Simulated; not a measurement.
# Angle-resolved view of the (110) face of fcc Pd (12-atom slab), part 2 of 2

Aim: the bands that angle-resolved photoemission would see on the (110) face of fcc Pd (12-atom slab), and the vacuum level. Spin–orbit coupling is left out of the bands unless a step names it.

DFT, PBEsol, plane-wave PAW, default files, scalar-relativistic.

So far. Step 2 (The crystal that the slab is cut from): At -2.8 GPa the cell is away from the equilibrium volume of this level: left free, it would shrink.

**4. Layer-resolved bands, DOS and potential (continued)**

A(k,E), total over k along the path and E. Zero: Fermi level.

Values in eV⁻¹, 12 rows by 16 columns, each cell a mean:
```
 4.1  2.8  2.1  2.2  2.2  1.8  2.2  3.2  1.4  1.3  1.3  1.4  2.0  3.3  3.9  4.8
14.9 10.4  9.4  9.3  8.7  8.0 12.9 14.4 14.4 12.3 12.8 14.2  7.6  4.3  6.8 13.3
11.6 12.6 10.1  9.6 10.8 14.0 14.1 13.0 13.1 11.1  8.1  4.9 10.4  9.4  9.7 12.0
 9.0 11.3 12.9 13.6 14.5 12.7 12.7  9.1  8.4  9.1  7.9  9.4 10.3 10.9 12.5  9.3
13.5 14.7 14.4 11.8 10.3 11.9  6.5  4.0  4.9 10.8 11.8  8.3  8.9 13.7 13.4 12.8
15.9 13.5 14.6 14.7 12.7  8.2  6.9  6.9  7.1  7.0 11.4 15.4 15.9 17.3 16.3 16.9
 5.3  5.4  5.0  8.0 10.7 10.4  9.4  9.4  8.5  7.1  8.7 11.8 13.9 13.2 10.0  5.6
 6.2  7.0  7.6  6.8  7.4 12.1 11.8 10.6 10.8 11.7 11.2  8.5  7.2  8.7  9.3  6.3
10.1  8.1  7.0  6.5  5.6  4.5  8.3  9.6  9.7  8.3  5.6  5.0  4.2  2.5  4.8  9.8
 1.1  2.6  2.1  1.9  1.9  2.2  0.7  0.9  1.0  0.6  0.5  0.6  0.4  0.3  0.4  0.8
 0.3  0.7  2.1  1.7  2.0  0.8  0.2  0.2  0.2  0.2  0.2  0.2  0.2  0.2  0.2  0.2
 0.1  0.2  0.4  1.2  0.6  0.2  0.1  0.1  0.1  0.1  0.1  0.1  0.1  0.1  0.1  0.1
```
Columns: k along the path (Å⁻¹) from 0 to 3.90 (not evenly spaced); rows upwards: E (eV) from -7.7 to 1.08.

A(k,E), top over k along the path and E. Zero: Fermi level.

Values in eV⁻¹, 12 rows by 16 columns, each cell a mean:
```
0.74 0.59 0.46 0.48 0.46 0.34 0.42 0.53 0.22 0.20 0.21 0.23 0.31 0.59 0.72 0.78
3.07 2.24 1.94 1.84 1.73 1.47 2.36 2.43 2.44 1.96 2.13 2.50 1.36 0.73 1.33 2.79
1.76 2.04 1.91 1.96 2.21 2.79 2.59 2.44 2.51 2.58 1.80 0.91 2.05 1.85 1.95 1.94
1.70 2.12 2.26 2.30 2.28 2.07 2.00 1.51 1.49 1.60 1.54 1.88 1.91 2.38 2.26 1.67
2.47 2.60 2.87 2.52 2.12 1.96 1.12 0.77 0.83 1.49 1.99 1.65 1.66 2.37 2.36 2.41
2.18 1.77 1.72 2.13 2.26 1.69 1.44 1.46 1.32 1.15 1.67 2.64 3.00 2.98 2.62 2.34
0.85 0.88 0.93 1.04 1.36 2.16 2.01 1.50 1.55 1.70 1.86 1.75 1.80 1.87 1.68 0.96
1.32 1.43 1.32 1.10 1.13 1.22 1.51 1.76 1.76 1.73 1.44 1.11 0.93 0.92 1.18 1.25
1.07 0.94 0.85 0.87 0.70 0.59 0.80 0.94 0.94 0.70 0.49 0.47 0.37 0.19 0.40 0.98
0.10 0.26 0.33 0.33 0.33 0.23 0.08 0.09 0.09 0.07 0.06 0.06 0.05 0.04 0.05 0.08
0.03 0.06 0.19 0.21 0.19 0.06 0.03 0.03 0.03 0.03 0.03 0.03 0.02 0.02 0.03 0.03
0.02 0.02 0.03 0.07 0.04 0.02 0.02 0.02 0.02 0.02 0.02 0.02 0.02 0.02 0.02 0.02
```
Columns: k along the path (Å⁻¹) from 0 to 3.90 (not evenly spaced); rows upwards: E (eV) from -7.7 to 1.08.

A(k,E), middle over k along the path and E. Zero: Fermi level.

Values in eV⁻¹, 12 rows by 16 columns, each cell a mean:
```
0.98 0.56 0.40 0.41 0.43 0.37 0.48 0.74 0.34 0.31 0.30 0.31 0.49 0.72 0.86 1.24
3.14 2.12 1.98 1.96 1.75 1.76 2.85 3.26 3.19 2.85 2.97 3.14 1.66 1.01 1.45 2.76
2.88 2.87 2.08 1.92 2.21 2.92 3.05 2.75 2.89 2.02 1.30 1.00 2.15 1.97 1.94 2.87
1.84 2.48 2.97 3.25 3.63 3.05 3.03 2.32 1.97 2.13 1.83 1.97 2.20 1.98 2.83 2.02
3.17 3.46 3.14 2.40 2.07 2.77 1.63 0.96 1.24 2.79 2.79 1.86 2.01 3.29 3.18 2.93
3.95 3.32 3.77 3.57 2.84 1.69 1.41 1.13 1.32 1.60 2.80 3.49 3.56 4.00 3.77 4.22
1.09 1.31 1.14 2.13 2.84 2.17 1.81 2.31 1.97 1.32 1.91 3.04 3.51 3.28 2.24 1.04
1.23 1.35 1.63 1.52 1.68 3.24 3.04 2.64 2.75 2.86 2.86 2.25 1.94 2.15 2.31 1.33
2.79 2.18 1.79 1.61 1.41 1.19 2.33 2.47 2.46 2.35 1.49 1.21 1.13 0.82 1.40 2.78
0.32 0.69 0.55 0.55 0.50 0.55 0.20 0.28 0.28 0.16 0.14 0.16 0.12 0.09 0.12 0.23
0.06 0.21 0.54 0.28 0.46 0.24 0.06 0.06 0.06 0.06 0.05 0.05 0.05 0.04 0.05 0.06
0.03 0.04 0.13 0.43 0.21 0.04 0.03 0.03 0.03 0.03 0.03 0.03 0.03 0.03 0.03 0.03
```
Columns: k along the path (Å⁻¹) from 0 to 3.90 (not evenly spaced); rows upwards: E (eV) from -7.7 to 1.08.

Peaks of A(k,E) at the labelled points: for each region the eleven nearest the zero at most, each over 6 % of that point's highest, and the highest may be left out; weight and spread sum the levels within three half widths or 0.3 eV, so near peaks share levels. Peaks of the spectral function, the first 40 of 112 rows:

```csv
point,weight on,E (eV),A (1/eV),weight near the peak,rms spread of levels (eV)
X,total,-1.96,15.09,8,0.122
X,total,-1.88,15.33,8,0.122
X,total,-1.46,10,4,0.101
X,total,-1.28,9.676,4,0.101
X,total,-0.9,9.692,4,0.15
X,total,-0.6,17.17,8,0.173
X,total,-0.4,14.75,12,0.187
X,total,-0.12,26.25,14,0.14
X,total,0.38,9.019,2,0
X,total,0.76,7.82,2,0
X,top,-2.42,3.132,1.382,0.137
X,top,-1.96,2.882,1.49,0.118
X,top,-1.9,2.905,1.49,0.118
X,top,-1.46,2.258,0.834,0.098
X,top,-1.28,1.695,0.834,0.098
X,top,-0.9,1.76,0.795,0.15
X,top,-0.6,2.39,1.087,0.176
X,top,-0.14,5.496,2.736,0.122
X,top,0.36,1.716,0.372,0
X,top,0.76,1.014,0.226,0
X,middle,-2.92,7.792,3.43,0.12
X,middle,-2.42,4.491,1.681,0.13
X,middle,-1.82,3.632,1.843,0.122
X,middle,-1.26,2.009,0.618,0.09
X,middle,-0.88,1.962,1.545,0.126
X,middle,-0.6,4.789,2.085,0.155
X,middle,-0.42,3.726,3.003,0.19
X,middle,-0.12,6.173,2.948,0.129
X,middle,0.38,2.169,0.508,0
X,middle,0.76,2.339,0.641,0
Γ,total,-2.84,19.78,10,0.139
Γ,total,-2.26,13.54,6,0.158
Γ,total,-1.88,14.44,6,0.123
Γ,total,-1.42,16.2,9,0.15
Γ,total,-1.24,17.07,10,0.158
Γ,total,-0.6,12,4,0.07
Γ,total,-0.1,12.4,6,0.119
Γ,total,0.24,8.523,4,0.109
Γ,total,0.72,4.081,1,0
Γ,top,-2.52,2.851,2.177,0.203
```

The DOS has structure finer than the step of the table below, so its rows give means over 0.5 eV, whole bins alone (the curve runs from -8.97 to 0.825 eV). Peaks (eV: height): total -4.67: 23.5, -2.58: 32.1, -1.27: 24.4, -0.07: 32.3; Pd 4d -4.58: 22.2, -2.58: 30.6, -1.27: 23.1, -0.07: 30.5; Pd 5p* -6.58: 0.900, -5.17: 1.85, -2.48: 1.54, 0.03: 1.82; Pd 5s -4.78: 0.120.

* holds the states left over by the projection beside any projected weight of its own. Table of DOS by E, zero at the Fermi level; means over each step; values in states/eV/cell:

```csv
E (eV),total,Pd 4d,Pd 5p*,Pd 5s
-8.0,0,0,0,0
-7.5,0.0107,4.9e-5,0.0106,0
-7.0,0.309,0.00469,0.304,4.6e-6
-6.5,0.752,0.0437,0.709,7.8e-5
-6.0,1.26,0.199,1.07,7.5e-4
-5.5,3.63,2.22,1.39,0.0204
-5.0,16.1,14.2,1.80,0.102
-4.5,22.4,21.2,1.10,0.0916
-4.0,17.9,17.2,0.614,0.0356
-3.5,20.8,20.0,0.823,0.0165
-3.0,23.2,22.0,1.11,0.0125
-2.5,28.8,27.4,1.41,0.0114
-2.0,20.6,19.4,1.15,0.00574
-1.5,23.1,21.9,1.21,0.00863
-1.0,21.7,20.6,1.15,0.00727
-0.5,23.8,22.7,1.10,0.00679
0.0,25.1,23.5,1.61,0.00866
0.5,4.40,2.69,1.70,0.00492
```

This run's widths, added to any smearing of the DOS itself: Gaussian 0.45 eV, Lorentzian 0.1 eV plus 0.03 an eV of depth. Table of intensity by binding energy, zero at the Fermi level; values in % of the maximum within 13 eV:

```csv
binding energy (eV),21.2 eV,40.8 eV,150 eV,1486.7 eV,5950 eV
-1.0,1.84,1.75,1.79,1.77,1.75
-0.5,5.24,4.97,5.10,5.07,5.00
0.0,58.5,55.3,56.8,56.7,55.9
0.5,98.5,99.2,99.0,91.3,88.1
1.0,89.5,88.1,88.8,84.5,82.3
1.5,92.8,92.7,92.6,87.5,85.3
2.0,87.9,86.9,87.3,83.2,81.3
2.5,99.3,90.0,94.1,99.2,99.0
3.0,86.9,77.4,81.8,87.2,87.1
3.5,78.7,70.9,74.9,77.4,76.6
4.0,65.1,52.0,58.4,68.2,69.1
4.5,62.8,43.5,52.6,70.3,73.3
5.0,39.5,24.4,31.2,47.0,50.5
5.5,12.0,7.35,9.51,14.5,16.1
6.0,3.64,2.48,3.12,4.10,4.75
6.5,1.84,1.30,1.63,2.00,2.38
7.0,1.12,0.824,1.000,1.20,1.39
7.5,0.761,0.588,0.678,0.814,0.876
8.0,0.573,0.453,0.512,0.609,0.638
8.5,0.454,0.364,0.407,0.480,0.498
```

Maxima picked by a test of local sharpness, so broad peaks and shoulders can be missing; peaks within 0.45 eV of a curve's cut are left out. Valence peaks, by row:

```csv
photon energy (eV),binding energy (eV),height (% of the maximum within 13 eV),main shell,its share (%)
21.2,2.55,99.63,Pd 4d,99.77
21.2,1.4,93.07,Pd 4d,99.77
21.2,0.4,100,Pd 4d,99.8
40.8,2.45,90.42,Pd 4d,99.98
40.8,1.55,92.85,Pd 4d,99.98
40.8,0.45,100,Pd 4d,99.98
150,2.5,94.36,Pd 4d,99.67
150,1.5,92.67,Pd 4d,99.71
150,0.4,100,Pd 4d,99.74
1487,4.4,71.06,Pd 4d,99.71
1487,2.55,100,Pd 4d,99.78
1487,1.35,88.23,Pd 4d,99.78
1487,0.35,93.29,Pd 4d,99.8
5950,4.45,73.7,Pd 4d,98.64
5950,2.6,100,Pd 4d,99.13
5950,1.35,86.26,Pd 4d,99.08
5950,0.35,90.59,Pd 4d,99.17
```

The planar mean, electrostatic potential oscillates, so the rows of the table below give means over windows of 1 Å about each position, cut where the curve ends. Its maxima inside the range that stand out by 2 % of the span (Å: eV): 7.2: -9.01, 8.6: -6.31, 10.0: -7.25, 11.3: -7.26, 12.8: -6.93, 14.1: -6.88, 15.4: -6.93, 16.9: -7.26, 18.2: -7.25, 19.5: -6.31, 21.0: -9.01. Its minima: 6.7: -10.3, 7.9: -10.5, 9.2: -10.3, 10.7: -10.5, 12.0: -10.5, 13.3: -10.4, 14.8: -10.4, 16.1: -10.5, 17.4: -10.5, 18.9: -10.3, 20.2: -10.5, 21.4: -10.3.

From the Fermi level. Table of planar mean, electrostatic potential by z; means over each step:

```csv
z (Å),"planar mean, electrostatic potential (eV)"
0,4.95
1,4.95
2,4.95
3,4.95
4,4.92
5,4.45
6,-2.15
7,-9.46
8,-9.13
9,-8.42
10,-8.23
11,-8.73
12,-9.12
13,-8.45
14,-7.97
15,-8.79
16,-9.01
17,-8.43
18,-8.39
19,-8.80
20,-8.67
21,-9.47
22,-3.92
23,4.20
24,4.90
25,4.95
26,4.95
27,4.95
```

Shapes are the site's partial DOS without matrix elements, which overweights lines from ligand s bands. The intensity, Pd L-beta2 by emission energy less the core level's binding energy, zero at the Fermi level; read off at these points:

```csv
emission energy less the core level's binding energy (eV),"intensity, Pd L-beta2 (% of the unpolarised maximum)"
-8.50,8.44
-8.00,10.4
-7.50,13.0
-7.00,16.9
-6.50,22.7
-6.00,31.5
-5.50,44.2
-5.00,59.3
-4.50,73.2
-4.00,83.5
-3.50,91.4
-3.00,97.3
-2.50,99.9
-2.38,100.0
-2.00,98.8
-1.50,95.2
-1.00,88.9
-0.50,78.2
0.00,62.0
0.50,44.3
1.00,30.7
```

Window up to 0.8 eV. Shell moments, by row:

```csv
element,shell,occupied states an atom,centre of occupied part (eV),rms width of occupied part (eV),centre up to the window's top (eV),rms width up to the window's top (eV)
Pd,5p*,0.6561,-3.358,2,-2.71,2.325
Pd,4d,9.318,-2.495,1.506,-2.359,1.581
```

The spectra weight each projected shell by its atomic cross section (Dirac–Hartree–Slater) and angular factor, for linear light with the analyser at 30° from the polarisation. Broadening, on top of any smearing of the DOS itself: a Gaussian of 0.45 eV and a Lorentzian of 0.1 eV plus 0.03 times the binding energy (full widths), Fermi edge at 20 K. Each atom is damped by exp[−depth/(λ cos θ)], θ = 75° from the normal, λ from the universal curve. Curves are cut 10 eV under the photon energy, above any shell that the free atom's threshold puts out of reach, or at the lower edge of the window: 9 eV at 21.2 eV, 9 eV at 40.8 eV, 9 eV at 150 eV, 9 eV at 1486.7 eV and 9 eV at 5950 eV. A star in tables and legends marks shells that hold the states left over by the projection (6.4 % of the filled ones), a stand-in for orbitals that the files don't project on. Dipole terms alone, which is rough above 3 keV; no background, satellites or final-state effects.

Share of each shell in the spectrum's area (%), by photon energy:

```csv
shell,21.2 eV,40.8 eV,150 eV,1486.7 eV,5950 eV
Pd 4d,99.7,100.0,99.5,99.7,98.7
```

Cross sections used, in Mb an electron:

```csv
shell,21.2 eV,40.8 eV,150 eV,1486.7 eV,5950 eV
Pd 4d,2.7,3.1,0.037,0.0016,1.9e-5
```

Regions along c: top from 19.6 to 25.5 Å, middle from 12.1 to 16.0 Å.

States with weight above 0.08 nearest the zero at X of the zone, within the window kept, -5.8 to 1.1 eV (levels that the program groups as degenerate share a row):

```csv
E (eV),"weight, total","weight, top","weight, middle"
-0.60,2.00,0.41,0.47
-0.60,2.00,0.12,0.72
-0.42,2.00,0.17,0.54
-0.25,2.00,0.25,0.32
-0.17,2.00,0.41,0.59
-0.14,2.00,0.66,0.36
-0.08,2.00,0.23,0.79
-0.04,2.00,0.37,0.28
0.04,2.00,0.64,0.06
0.38,2.00,0.37,0.51
```

States with weight above 0.08 nearest the zero at Y of the zone, within the window kept, -5.8 to 1.1 eV (levels that the program groups as degenerate share a row):

```csv
E (eV),"weight, total","weight, top","weight, middle"
-0.83,2.00,0.29,0.43
-0.48,2.00,0.40,0.46
-0.46,2.00,0.44,0.33
-0.46,2.00,0.46,0.23
-0.18,2.00,0.24,0.60
-0.15,2.00,0.55,0.51
-0.04,2.00,0.30,0.36
0.09,2.00,0.37,0.34
0.18,2.00,0.25,0.51
0.26,2.00,0.23,0.52
```

States with weight above 0.08 nearest the zero at S of the zone, within the window kept, -5.8 to 1.1 eV (levels that the program groups as degenerate share a row):

```csv
E (eV),"weight, total","weight, top","weight, middle"
-1.32,2.00,0.25,0.61
-1.19,2.00,0.52,0.06
-1.14,2.00,0.46,0.30
-0.36,2.00,0.32,0.53
-0.14,2.00,0.10,0.48
-0.10,2.00,0.20,1.13
-0.04,2.00,0.12,0.26
-0.01,2.00,0.68,0.03
0.05,2.00,0.74,0.17
0.24,2.00,0.25,0.56
```

The largest force component on a free atom is 0.036 eV/Å, a little over the usual target of 0.03 eV/Å. At the Fermi level the DOS is 29.26 states/eV a cell, and on the broadened curves Pd 4d holds 94 % of the total there.

**5. Summary of results**

```json
{
 "work function": "4.95 eV",
 "Pd 4d centre of the filled part above −10 eV, from the plotted curve, middle": "-2.60 eV",
 "Pd 4d centre of the filled part above −10 eV, from the plotted curve, layer 1": "-2.02 eV",
 "Pd 4d centre of the filled part above −10 eV, from the plotted curve, layer 3": "-2.67 eV"
}
```

What this shows: The Fermi level of the (110) face of fcc Pd (12-atom slab) lies 4.95 eV below the vacuum. Only the strongest levels a point were stored, too few to count surface states. At 21.2 eV the valence spectrum has its highest listed peaks within 8.55 eV at 0.4 eV (Pd 4d), 1.4 eV (Pd 4d) and 2.5 eV (Pd 4d). At 1486.7 eV the valence spectrum has its highest listed peaks within 8.55 eV at 0.3 eV (Pd 4d), 1.4 eV (Pd 4d), 2.5 eV (Pd 4d) and 4.4 eV (Pd 4d). The shell named is the one with most of the intensity, cross sections included, not always the one with most states there. Spin–orbit coupling is left out, which matters for the heavy atoms here.

Run times and hardware (PBEsol, Pd, cutoff 420 eV), all on 4 threads of Arm Neoverse V1, shared host:

| run | atoms | k-mesh | wall time |
| --- | --- | --- | --- |
| SCF | 1 | 10×10×10 | 0.48 s |
| relaxation of atoms | 12 | 8×12×1 | 94 s |
| SCF, states at listed k-points, fields at the nuclei and DOS | 12 | 10×14×1 | 72 s |

[Logs are printed without paths, hosts, clocks, repeated set-up lines and the standing remarks that a program may print on its own settings, such as how far it seeks lower states.]

[Hosts, paths, dates, database ids (printed as entryN), source tags and the programs' standing remarks are cut or masked in the printed files.]

[Maps of the electrostatic potential energy from the program leave out the sawtooth potential of an applied field or a dipole correction, so their vacuum need not be flat; work functions include it.]
